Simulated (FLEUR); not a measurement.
# GdAl: one coupling from two orders, and a test

Aim: get Heisenberg couplings of GdAl from the energies of collinear orders, with pencil and paper, and test them on an order left out of the fit.

Program: FLEUR MaX-R8.1. Level of theory: PBE with U = 6.7 eV, J = 0.7 eV on Gd f; all-electron FLAPW, Dirac cores, scalar-relativistic bands. Results are calculated unless marked as measured.

## (1) The structure

It takes space group Pm-3m (No. 221, cubic). Conventional cell: a = 3.628 Å, b = 3.628 Å, c = 3.628 Å, α = 90.00°, β = 90.00°, γ = 90.00°. Nearest to Gd lie 8 Al at 3.14 Å. Nearest to Al lie 8 Gd at 3.14 Å. Farther neighbours are not listed.

The cell comes from a database of computed structures and need not be the stable phase.

## (2) The parallel order

All energies count from this run. A Hubbard U acts on the open shell, since semilocal functionals spread its electrons too much.

The file n_mmp_mat seeds the f occupations with whole cubic orbitals by Hund's first rule, so that the U acts from the first pass. inpgen writes inp.xml from crystal.txt; cutoffs, mixing, functional, smearing and local orbitals are then set in the file. The k list default-1 (kpts.xml, not shown) is a Γ-centred 6×6×6 mesh; where the ranks do not divide the number of points, some are split in two of half the weight.

Contents of inp.xml:

```
<?xml version="1.0" encoding="UTF-8" standalone="no"?>
<fleurInput fleurInputVersion="0.39">
   <comment>
      GdAl
   </comment>
   <calculationSetup>
      <cutoffs Kmax="3.6" Gmax="10.8" GmaxXC="10.8" numbands="0"/>
      <scfLoop itmax="130" minDistance="0.0001" maxIterBroyd="15" imix="Anderson" alpha="0.05" precondParam="0.0" spinf="2.0" sdNocoIR="T"/>
      <coreElectrons ctail="T" frcor="F" kcrel="0" coretail_lmax="0"/>
      <xcFunctional name="pbe" relativisticCorrections="F"/>
      <magnetism jspins="2"/>
      <soc l_soc="F" theta="0.0" phi="0.0" spav="F"/>
      <expertModes spex="0" secvar="F"/>
      <geometryOptimization l_f="F" forcealpha="1.0" forcemix="BFGS" epsdisp="0.00001" epsforce="0.00001"/>
      <ldaU l_linMix="F" mixParam="0.05" spinf="1.0"/>
   </calculationSetup>
   <cell>
      <bzIntegration valenceElectrons="21.0" mode="hist" fermiSmearingEnergy="0.00183747">
         <kPointListSelection listName="default-1"/>
         <xi:include xmlns:xi="http://www.w3.org/2001/XInclude" href="kpts.xml"> </xi:include>
      </bzIntegration>
      <xi:include xmlns:xi="http://www.w3.org/2001/XInclude" href="sym.xml"> </xi:include>
      <bulkLattice scale="1.0">
         <bravaisMatrix>
            <row-1>    6.8558585955727107     0.0000000000000000     0.0000000000000000</row-1>
            <row-2>    0.0000000000000000     6.8558585955727107     0.0000000000000000</row-2>
            <row-3>    0.0000000000000000     0.0000000000000000     6.8558585955727107</row-3>
         </bravaisMatrix>
      </bulkLattice>
   </cell>
   <atomSpecies>
      <species name="Gadolinium7.001" element="Gd" atomicNumber="64">
         <mtSphere radius="2.8" gridPoints="925" logIncrement="0.014"/>
         <atomicCutoffs lmax="10" lnonsphr="8"/>
         <electronConfig flipSpins="F">
            <coreConfig>(1s1/2) (2s1/2) (2p1/2) (2p3/2) (3s1/2) (3p1/2) (3p3/2) (4s1/2) (3d3/2) (3d5/2) (4p1/2) (4p3/2) (4d3/2) (4d5/2)</coreConfig>
            <valenceConfig>(5s1/2) (5p1/2) (5p3/2) (6s1/2) (4f5/2) (4f7/2) (5d3/2) (5d5/2)</valenceConfig>
            <stateOccupation state="(4f5/2)" spinUp="2.5005" spinDown="0.4995"/>
            <stateOccupation state="(4f7/2)" spinUp="4.0" spinDown="0.0"/>
            <stateOccupation state="(5d3/2)" spinUp="0.4" spinDown="0.0"/>
            <stateOccupation state="(5d5/2)" spinUp="0.6" spinDown="0.0"/>
         </electronConfig>
         <energyParameters s="6" p="6" d="5" f="4"/>
         <ldaU l="3" U="6.7" J="0.7" l_amf="F"/>
         <lo type="SCLO" l="0" n="5" eDeriv="0"/>
         <lo type="SCLO" l="1" n="5" eDeriv="0"/>
      </species>
      <species name="Aluminum (Al)" element="Al" atomicNumber="13">
         <mtSphere radius="2.8" gridPoints="925" logIncrement="0.013"/>
         <atomicCutoffs lmax="10" lnonsphr="8"/>
         <electronConfig flipSpins="F">
            <coreConfig>(1s1/2) (2s1/2) (2p1/2) (2p3/2)</coreConfig>
            <valenceConfig>(3s1/2) (3p1/2) (3p3/2)</valenceConfig>
            <stateOccupation state="(3p1/2)" spinUp="0.166667" spinDown="0.166667"/>
            <stateOccupation state="(3p3/2)" spinUp="0.333333" spinDown="0.333333"/>
         </electronConfig>
         <energyParameters s="3" p="3" d="3" f="4"/>
      </species>
   </atomSpecies>
   <atomGroups>
      <atomGroup species="Gadolinium7.001">
         <relPos label="                   1">.0000000000 .0000000000 .0000000000</relPos>
         <force calculate="T" relaxXYZ="TTT"/>
      </atomGroup>
      <atomGroup species="Aluminum (Al)">
         <relPos label="                   2">1.000/2.000 1.000/2.000 1.000/2.000</relPos>
         <force calculate="T" relaxXYZ="TTT"/>
      </atomGroup>
   </atomGroups>
   <output dos="F" band="F" slice="F">
      <bandDOS minEnergy="-.5*Htr" maxEnergy="0.5*Htr" sigma="0.015" storeEVData="T"/>
      <plotting iplot="0" polar="F">
         <plot TwoD="T" vec1="  1.0  0.0  0.0" vec2="  0.0  1.0  0.0" vec3="  0.0  0.0  1.0" zero="  0.0  0.0  0.0" file="plot"/>
      </plotting>
      <moessbauerParams electricFieldGradient="F" isomerShift="F" coreHyperfine="F" valenceHyperfine="F"/>
   </output>
</fleurInput>
```

Contents of crystal.txt:

```
GdAl
&input film=F cartesian=F /
3.62796413000  0.00000000000  0.00000000000
0.00000000000  3.62796413000  0.00000000000
0.00000000000  0.00000000000  3.62796413000
1.8897261246
1.0 1.0 1.0

2
64 0.00000000000  0.00000000000  0.00000000000 : 7.001
13 0.50000000000  0.50000000000  0.50000000000

&kpt div1=6 div2=6 div3=6 gamma=T /
```

On the command line:

```
$ OMP_NUM_THREADS=1 inpgen -f crystal.txt > inpgen.log  # inp.xml is then edited as shown
$ OMP_NUM_THREADS=1 mpirun -n 4 fleur_MPI > fleur.log
```

Log:

```text
Welcome to FLEUR        (www.flapw.de)
      MaX-Release 8.1          (www.max-centre.eu)

 ========== k-point set info ==========
 Selected k-point list: default-1
 k-point list type: mesh
 6 x 6 x 6
 Number of k points: 20

 [... set-up left out ...]
 Iteration:     1   Distance:      22.44477608 me/bohr^3
 Iteration:     2   Distance:      21.48617845 me/bohr^3
 Iteration:     3   Distance:       4.41728309 me/bohr^3
 Iteration:     4   Distance:       1.16474058 me/bohr^3
 Iteration:     5   Distance:       0.42084874 me/bohr^3
[...]
[... left out ...]
            <freeEnergy value="-11523.4026269882"/>
            <extrapolationTo0K value="-11523.4025189416"/>
         </totalEnergy>
         [... left out ...]
         <ldaUDensityMatrixConvergence>
            <distance spin="1" distance="0.000000"/>
            <distance spin="2" distance="0.000000"/>
         </ldaUDensityMatrixConvergence>
         <densityConvergence units="me/bohr^3">
            <chargeDensity spin="1" distance="0.0000475815"/>
            <chargeDensity spin="2" distance="0.0000447064"/>
            <overallChargeDensity distance="0.0000632462"/>
            <spinDensity distance="0.0000672698"/>
         </densityConvergence>
      </iteration>
```

Elapsed: 12 s, on 4 MPI ranks of Intel Xeon Platinum 8488C (Sapphire Rapids), shared host; peak memory 0.27 GiB.

Spin moment in the muffin-tin sphere by atom:

```
atom  spin moment in the muffin-tin sphere (μB)
 Gd1                                       7.11
 Al2                                      -0.06
```

Numbers from this step:

- free energy: -313567.7598 eV
- program's band gap on this mesh (in a metal only a level spacing): 0.1482 eV
- magnetization: 7.119 μB
- final state: ferromagnetic, with opposed induced moments

After 17 cycles the largest moment stands at 7.11 μB.

## (3) The orders used for the fit

The other orders were run with the same settings, on meshes that hold the same points. Free energies are divided by the number of Gd atoms; q is in fractions of the reciprocal vectors of the first run's cell.

```
            order  atoms   mesh  free energy (eV)     eV per Gd  largest moment (μB)
              F +      2  6×6×6      -313567.7598  -313567.7598                 7.11
AF q=(0,0,1/2) +-      4  6×6×3      -627135.5821  -313567.7911                 7.25
```

## (4) Counting neighbours

With E = −Σ J e_i·e_j over ordered pairs of unit vectors, turning a neighbour from parallel to opposed costs 2J a Gd atom. So an order lies 2 Σ n J over the parallel one, n being the opposed neighbours in each shell.

```
shell  distance (Å)  neighbours  opposed in AF q=(0,0,1/2) +-  opposed in AF q=(0,1/2,1/2) +-
   J1          3.63           6                             2                               4
   J2          5.13          12                             8                               8
```

Only J1 is kept.

## (5) Solving

```
2 × 2 × J1 = -31.3 meV    (AF q=(0,0,1/2) +-)
J1 = -7.82 meV
```

## (6) The test

The couplings now give the orders that were left out:

```
2 × 4 × (-7.82) = -62.6 meV    (AF q=(0,1/2,1/2) +-)
```

The runs themselves:

```
              order  atoms   mesh  free energy (eV)     eV per Gd  largest moment (μB)  over the parallel order (meV)  foretold (meV)
AF q=(0,1/2,1/2) +-      4  6×3×6      -627135.5430  -313567.7715                 7.19                          -11.7           -62.6
```

## (7) One more shell

One try is to add the next shell, though changing moments can also cause the miss. Both differences then fix both couplings, and no order is left for a test.

```
2 × 2 × J1 + 2 × 8 × J2 = -31.3 meV    (AF q=(0,0,1/2) +-)
2 × 4 × J1 + 2 × 8 × J2 = -11.7 meV    (AF q=(0,1/2,1/2) +-)
J1 = +4.90 meV
J2 = -3.18 meV
```

## (8) Results

```yaml
effective_coupling_of_the_reversed_pairs_counted_on_j1_gd_gd_at_3p63_a: -7.82 meV
largest_miss_on_the_orders_left_out: 51 meV
j1_with_two_shells: 4.9 meV
j2_with_two_shells: -3.18 meV
```

In words: The model misses the order left out by 51 meV, 162 % of the largest distance from the parallel order, so it fails: these couplings alone don't describe the crystal. With the next shell added the couplings are J1 = +4.90 and J2 = -3.18 meV, untested. The largest moments of the orders differ by 1.8 % of the greatest. One difference fixes one number: it sums all reversed shells and need not be the coupling of the nearest one, even in sign. The f shell is half filled, so the spin-only picture is fair.

[Logs and program files are shortened in this print: banners, set-up blocks, solver, clock and traceback lines can be left out without a mark of their own.]

[Logs are printed without paths, hosts, clocks, repeated set-up lines and the standing remarks that a program may print on its own settings, such as how far it seeks lower states.]

[Hosts, paths, dates, database ids (printed as entryN), source tags and the programs' standing remarks are cut or masked in the printed files.]

[Where a cell is said to come from a database of computed structures, the database is the Materials Project.]
